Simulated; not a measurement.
## KBr (Fm-3m): heat capacity C_V against temperature, fitted and tested on a withheld row

System: KBr (Fm-3m), 1 K and 1 Br in the cell. Cell as run: a = 4.742, b = 4.742, c = 4.742 Å, angles 60.0, 60.0, 60.0°, 2 atoms. From the study “KBr (Fm-3m): from the cell to its phonons”.

Method: DFT PBE, scalar-relativistic, plane waves, PAW; PAW set soft_1. Settings shared by all rows: cutoff 420 eV, 8×8×8 k-mesh, 4×4×4 q-mesh, fixed occupations, PAW set soft 1. Without the field, the optical modes at Γ form one degenerate level at 100 cm⁻¹. With the macroscopic field of the longitudinal modes the top of the zone-centre spectrum lies at 151 cm⁻¹, against 100 cm⁻¹ without it. These are harmonic frequencies at zero temperature: anharmonic shifts, linewidths and thermal expansion are left out.

Harmonic thermodynamic functions per atom, from the density of states. Interpolated from a 4×4×4 q mesh.

Computed values, one withheld:

```csv
temperature (K),heat capacity C_V (J/mol-atom/K)
0,0.00
50,15.91
100,22.00
200,?
300,24.58
400,24.74
500,24.81
600,24.85
700,24.87
800,24.89
900,24.90
1000,24.91
```

**Question.** What heat capacity C_V should the row at temperature = 200 K hold? Fit a suitable law to the other rows.

**Law.** At high temperature the harmonic heat capacity approaches 3R as C_V = 3R (1 − Θ²/20T² + b/T⁴), a parabola in 1/T², with Θ the second-moment Debye temperature. Only rows above 0.85 × 3R are used. In symbols, C_V = c0 + c1 w + c2 w², w = 10⁴/T², with heat capacity C_V in J/mol-atom/K.

**Fit.** Least squares on 9 rows gives c0 = 24.9406, c1 = -3.2732 and c2 = 0.33264.

```csv
temperature (K),w,computed,fit,computed − fit
100,1,22.00,22.000,0.000
300,0.11111,24.58,24.581,-0.001
400,0.0625,24.74,24.737,0.003
500,0.04,24.81,24.810,0.000
600,0.027778,24.85,24.850,0.000
700,0.020408,24.87,24.874,-0.004
800,0.015625,24.89,24.890,0.000
900,0.012346,24.90,24.900,0.000
1000,0.01,24.91,24.908,0.002
```

The intercept, 24.94, stands against 3R = 24.94 J/(mol K). From the linear term, Θ = √(−20 × 10⁴ c1 / c0) = 162 K.

**Prediction.** At temperature = 200 K, w = 0.25, so the law predicts 24.143 J/mol-atom/K. The computed value is 24.15 J/mol-atom/K, within one unit of its last digit of the prediction. The row lies between fitted rows, so this is an interpolation. The miss is of the size of the rounding of the printed values.

Measured cost: 87 s on 4 threads of Arm Neoverse V1, shared host (DFPT phonons, PBE, KBr, 2 atoms, k-mesh 8×8×8, cutoff 420 eV, q-mesh 4×4×4).

[Logs are printed without paths, hosts, clocks, repeated set-up lines and the standing remarks that a program may print on its own settings, such as how far it seeks lower states.]

[Hosts, paths, dates, database ids (printed as entryN), source tags and the programs' standing remarks are cut or masked in the printed files.]
